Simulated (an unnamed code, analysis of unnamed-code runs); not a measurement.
# In_Mg under the (010) surface of MgH2: energy against depth, part 2 of 3

How does the energy of In_Mg change with depth under the (010) face of MgH2? Model: a cell of 96 host atoms with 1 Mg taken out and 1 In put in, a symmetric slab with vacuum.

unnamed code; plane-wave PAW DFT, PBE; a slab with vacuum, neutral defects.

So far. Step 2 (The clean slab): On a dense mesh the slab's energy differs by under 1 meV an atom, so the sampling is kept; the layers are compared at one sampling, where most of this error should cancel, which was not tested. Step 3 (Does the supercell reconstruct?): Atoms end at most 0.01 Å from the small cell's positions, so the small cell's structure is at least a local minimum.

**4. The defect, layer by layer**

Level of this step: plane-wave PAW DFT, PBE, periodic cell with vacuum; relaxation of a neutral defect in a slab (unnamed code).

Each layer's defect is relaxed from random displacements. Layer 1 is shown in full.

layer1_M1.relax/input.yaml

```yaml
crystal:
  lattice:
    - [8.958144, 0.0, 0.0]
    - [0.0, 10.785244, 0.0]
    - [0.0, 0.0, 22.0]
  atoms:
    - { symbol: Mg, position: [0.27422646, 0.41305868, 0.33177671] }
    - { symbol: Mg, position: [0.50537295, 0.33160174, 0.44319718] }
[... 2 atom lines left out ...]
    - { symbol: Mg, position: [0.25536769, 0.41866483, 0.55638712] }
    - { symbol: In, position: [0.52434761, 0.33726157, 0.66779288] }
    - { symbol: Mg, position: [0.22721074, 0.08724916, 0.66782949] }
    - { symbol: Mg, position: [0.49590105, 0.1686595, 0.5563809] }
[... 3 atom lines left out ...]
    - { symbol: H, position: [0.13693595, 0.44497609, 0.48182207] }
[... 4 atom lines left out ...]
    - { symbol: H, position: [0.35370253, 0.43838392, 0.63647182] }
    - { symbol: H, position: [0.11586091, 0.30670797, 0.59095826] }
    - { symbol: H, position: [0.38695485, 0.30533838, 0.51776832] }
    - { symbol: H, position: [0.10584021, 0.47117953, 0.70758646] }
    - { symbol: H, position: [0.36432639, 0.05534836, 0.51777543] }
    - { symbol: H, position: [0.14529047, 0.22113579, 0.70758465] }
    - { symbol: H, position: [0.39752938, 0.18841775, 0.63638294] }
    - { symbol: H, position: [0.13543348, 0.05667347, 0.59098163] }
[... 5 atom lines left out ...]
    - { symbol: Mg, position: [0.5241697, 0.83718313, 0.66778975] }
    - { symbol: Mg, position: [0.22691026, 0.58726829, 0.66782243] }
    - { symbol: Mg, position: [0.49584291, 0.66863606, 0.55637102] }
[... 8 atom lines left out ...]
    - { symbol: H, position: [0.35374908, 0.93842909, 0.63639213] }
[... 2 atom lines left out ...]
    - { symbol: H, position: [0.10632781, 0.9711163, 0.70763912] }
    - { symbol: H, position: [0.36417772, 0.55535912, 0.51780022] }
    - { symbol: H, position: [0.14509338, 0.72108771, 0.70767137] }
    - { symbol: H, position: [0.39737793, 0.68841615, 0.63640734] }
    - { symbol: H, position: [0.13536454, 0.55666639, 0.59097092] }
[... 4 atom lines left out ...]
    - { symbol: Mg, position: [0.75540277, 0.41869263, 0.55635877] }
    - { symbol: Mg, position: [1.02419732, 0.33719272, 0.66782644] }
    - { symbol: Mg, position: [0.72691992, 0.08714592, 0.66781709] }
    - { symbol: Mg, position: [0.99596156, 0.1686655, 0.55640501] }
[... 3 atom lines left out ...]
    - { symbol: H, position: [0.63688829, 0.44494662, 0.48183009] }
[... 1 atom line left out ...]
    - { symbol: H, position: [0.61430801, 0.19497016, 0.48178651] }
[... 2 atom lines left out ...]
    - { symbol: H, position: [0.85380456, 0.43839692, 0.6363262] }
    - { symbol: H, position: [0.61587597, 0.30667423, 0.5909306] }
    - { symbol: H, position: [0.88699825, 0.30528948, 0.51777211] }
    - { symbol: H, position: [0.60641994, 0.47099977, 0.70760259] }
    - { symbol: H, position: [0.86429334, 0.05534025, 0.51782779] }
    - { symbol: H, position: [0.64495215, 0.22095526, 0.7075893] }
    - { symbol: H, position: [0.89751645, 0.18837948, 0.63644114] }
    - { symbol: H, position: [0.63541794, 0.05666302, 0.5909448] }
[... 6 atom lines left out ...]
    - { symbol: Mg, position: [0.72711942, 0.58724069, 0.66778374] }
[... 9 atom lines left out ...]
    - { symbol: H, position: [0.85364994, 0.93833112, 0.63650901] }
    - { symbol: H, position: [0.61588876, 0.80662275, 0.59095835] }
[... 1 atom line left out ...]
    - { symbol: H, position: [0.60586361, 0.97108203, 0.70758974] }
    - { symbol: H, position: [0.8641984, 0.55543874, 0.51776762] }
    - { symbol: H, position: [0.64499832, 0.72100993, 0.70756096] }
    - { symbol: H, position: [0.8976022, 0.68841025, 0.63644943] }
    - { symbol: H, position: [0.63525304, 0.55661903, 0.59098504] }
basis:
  ecutwfc: 420
  xc_grid: 2
hamiltonian:
  xc: pbe
kpoints:
  mp_grid: { grid: [2, 2, 1] }
magnetization:
  spin_polarized: true
  initial_magnetization: 1
  spin_locking: { lock_magnetization: hard }
scf:
  occupations: { method: fermi_dirac, width: 0.01 }
  max_iter: 80
output:
  forces: true
relax:
  f_tol: 0.03
  max_steps: 90
  random_displacement: { amplitude: 0.05, seed: 7061 }
```

Command:

```bash
$ dft run input.yaml --threads 4 --pin off --max-ram 18841MiB --backend cpu --events-out ev --progress --plain --runs-dir out
```

Numbers of over 12 decimals in the logs are rounded to 6 here.

The log of the run:

```text
[...]
Crystal: 96 atoms, lattice volume = 2125.547 Å³
Basis set: ecut = 420 eV, 41501 PW (Γ), exchange–correlation on 120×150×300 points (8 copies of the dense FFT grid, shifted against one another)
Bands: 290, of which v1, the nominal top of the filled ones, is band 194 counted from 1 (193 counted from 0)
Symmetry: 1 space group operations
k-points: 4
[...]
Starting moments: Σ|m| = 1 μB on 96 of 96 sites
[...]
SCF iter   1: F=—  HF=-66282.537518 eV  |F-HF|=—  |Δ(HF+E_count)|=         —  Δρ=2.88e-2 (↑2.85e-2 ↓2.88e-2)  dr2=6.95e1  dr2_m=3.81e-2  M=1.000 μB ∫|m|=1.041 μB  β_m=0.30  ethr=3.10e-3  ⟨swp⟩=7.8  Hψ=11465  notcnv=0  defer=369
[...]
spin=Collinear: Resta preconditioning applied to the charge; magnetization (m = ρ↑ − ρ↓) channel mixes plain (no charge-response kernel on spin).
SCF iter   2: F=—  HF=-66268.526538 eV  |F-HF|=—  |Δ(HF+E_count)|=    1.40e1  Δρ=1.86e-2 (↑1.83e-2 ↓1.86e-2)  dr2=3.02e1  dr2_m=2.16e-2  M=1.000 μB ∫|m|=1.039 μB  β_m=0.59  ethr=3.10e-3  ⟨swp⟩=2.0  Hψ=3052  notcnv=0  defer=716
[...]
SCF iter   8: F=-66258.801215 eV  HF=-66258.801215 eV  |F-HF|=3.49e-7  |Δ(HF+E_count)|=   4.15e-6  Δρ=2.38e-6 (↑2.38e-6 ↓2.14e-6)  dr2=4.95e-7  dr2_m=1.05e-8  M=1.000 μB ∫|m|=1.074 μB  ethr=3.06e-9  ⟨swp⟩=3.5  Hψ=4460  notcnv=0
SCF 1 converged in 8 iterations: F = -66258.801215 eV  dr2 = 4.95e-7
[...]
relax step   1: F+E_penalty+E_count = -66258.80121499 eV  Δ(F+E_penalty+E_count) = +0.000e0 eV  max|allowed force component| = 9.835e-1 eV/Å  Δτ_max = 0.0000 Å  (8 SCF iters, dr2 threshold 2.25e-5 eV, accepted)
[...]
relax step   2: F+E_penalty+E_count = -66259.60086906 eV  Δ(F+E_penalty+E_count) = -7.997e-1 eV  max|allowed force component| = 3.711e-1 eV/Å  Δτ_max = 0.1947 Å  (6 SCF iters, dr2 threshold 6.05e-5 eV, accepted)
[...]
relax step   4: F+E_penalty+E_count = -66259.81518893 eV  Δ(F+E_penalty+E_count) = -3.103e-2 eV  max|allowed force component| = 8.312e-2 eV/Å  Δτ_max = 0.0701 Å  (6 SCF iters, dr2 threshold 2.97e-6 eV, accepted)
[...]
relax step   6: F+E_penalty+E_count = -66259.82254267 eV  Δ(F+E_penalty+E_count) = -6.345e-9 eV  max|allowed force component| = 1.917e-2 eV/Å  Δτ_max = 0.0000 Å  (2 SCF iters, accepted)
SCF converged after 2 iterations
Magnetization: 1.0000 μB (194.0000 up, 193.0000 down)
Absolute magnetization: 1.0744 μB (∫|ρ↑−ρ↓|, with the PAW one-centre terms)
[...]
Per-site moments (μB) at R_I (Å): [(3.8967920914986895e-5, 0.758532), (0.000320559, 0.783935), (9.972053418497387e-5, 0.781616), [... 93 left out ...]
Free energy (F): -66259.822543 eV
[...]
Internal energy: -66259.822543 eV  (E = F + TS)
E sigma→0 (E₀):  -66259.822543 eV
Fermi energy:    -0.003175 (↑ 0.512187, ↓ -0.763511) eV
[...]
--- Forces (eV/Å), atoms counted from 1 ---
  atom   1  Mg     0.00105610     0.00128633     0.00367912
  atom   2  Mg     0.00070791    -0.00036881     0.00361530
  [... 3 atoms left out ...]
  atom   6  In     0.01917180     0.01450033    -0.00546492
  [... 1 atom left out ...]
  atom   8  Mg     0.00124167     0.00010566     0.00409021
  [... 8 atoms left out ...]
  atom  17  H      0.00228198     0.00120014     0.00637945
  [... 5 atoms left out ...]
  atom  23  H     -0.00215362     0.00100027    -0.00179885
  [... 41 atoms left out ...]
  atom  65  H      0.00012216     0.00327682    -0.00374274
  atom  66  H     -0.01029950    -0.00231176     0.00462797
  [... 1 atom left out ...]
  atom  68  H     -0.00437797    -0.00793618    -0.00259448
  [... 1 atom left out ...]
  atom  70  H     -0.00832701    -0.00040248    -0.00090252
  [... 8 atoms left out ...]
  atom  79  Mg    -0.00380145    -0.00823663    -0.00192180
  [... 16 atoms left out ...]
  atom  96  H     -0.00568011     0.00129704    -0.00198438
  max |Σ_I F_I| component: 7.60e-5 eV/Å
--- Relaxed structure (6 steps of the walk, 6 accepted, 0 SCFs on fresh bases) ---
  F+E_penalty+E_count = -66259.82254267 eV   max|allowed force component| = 1.917e-2 eV/Å
  atoms:
    - { symbol: Mg, position: [0.273646, 0.412946, 0.331578] }
    - { symbol: Mg, position: [0.504334, 0.331133, 0.443972] }
    [... 3 atoms left out ...]
    - { symbol: In, position: [0.514789, 0.331387, 0.687314] }
    [... 1 atom left out ...]
    - { symbol: Mg, position: [0.493713, 0.169616, 0.558893] }
    [... 8 atoms left out ...]
    - { symbol: H, position: [0.353928, 0.444041, 0.634935] }
    [... 5 atoms left out ...]
    - { symbol: H, position: [0.392396, 0.177511, 0.636824] }
    [... 41 atoms left out ...]
    - { symbol: H, position: [0.858740, 0.441231, 0.634117] }
    - { symbol: H, position: [0.608916, 0.310673, 0.601321] }
    [... 1 atom left out ...]
    - { symbol: H, position: [0.635191, 0.469554, 0.710615] }
    [... 1 atom left out ...]
    - { symbol: H, position: [0.666609, 0.213500, 0.712771] }
    [... 8 atoms left out ...]
    - { symbol: Mg, position: [0.739030, 0.592790, 0.665191] }
    [... 16 atoms left out ...]
    - { symbol: H, position: [0.637239, 0.558604, 0.591349] }
```

It took 7.6 min on 4 threads of Arm Neoverse V1, shared host; peak memory 10 GiB.

The steps of the relaxation:

| step | energy less that of the first step (eV) | largest force component (eV/Å) |
| --- | --- | --- |
| 1 | 0.0000 | 0.9835 |
| 2 | -0.7997 | 0.3711 |
| 3 | -0.9829 | 0.1445 |
| 4 | -1.0140 | 0.0831 |
| 5 | -1.0213 | 0.0192 |
| 6 | -1.0213 | 0.0192 |

The atoms that moved most (Å, from the sites as typed, ahead of the random displacement, the mean shift of all atoms taken out):

| atom | dx | dy | dz | length |
| --- | --- | --- | --- | --- |
| In6 | -0.083 | -0.061 | 0.428 | 0.441 |
| H68 | 0.261 | -0.013 | 0.065 | 0.269 |
| H70 | 0.197 | -0.078 | 0.113 | 0.240 |
| H66 | -0.059 | 0.046 | 0.228 | 0.240 |
| Mg55 | 0.109 | -0.085 | -0.028 | 0.141 |
| Mg79 | 0.110 | 0.062 | -0.058 | 0.139 |
| H23 | -0.043 | -0.115 | 0.009 | 0.123 |
| H22 | -0.091 | -0.023 | 0.001 | 0.094 |

Neighbours of In6 at the end:

| atom | distance (Å) |
| --- | --- |
| H68 | 1.910 |
| H70 | 1.944 |
| H66 | 2.083 |
| H17 | 2.209 |
| H23 | 2.278 |
| Mg8 | 3.326 |
| Mg55 | 3.412 |
| H96 | 3.416 |

All relaxations:

| layer | depth (Å) | moment (μB) | outcome | structures computed | largest displacement from the input (Å) | time |
| --- | --- | --- | --- | --- | --- | --- |
| 1 | 0.88 | 1 | converged | 6 | 0.44 | 7.6 min |
| 2 | 3.33 | 1 | converged | 11 | 1.21 | 14 min |

The relaxation ends 11 meV an atom lower than the displaced start, with a largest force component of 0.019 eV/Å.

[end of part 2 of 3]

[Logs are printed without paths, hosts, clocks, repeated set-up lines and the standing remarks that a program may print on its own settings, such as how far it seeks lower states.]

[Hosts, paths, dates, database ids (printed as entryN), source tags and the programs' standing remarks are cut or masked in the printed files.]

[Maps of the electrostatic potential energy from the unnamed code leave out the sawtooth potential of an applied field or a dipole correction, so their vacuum need not be flat.]
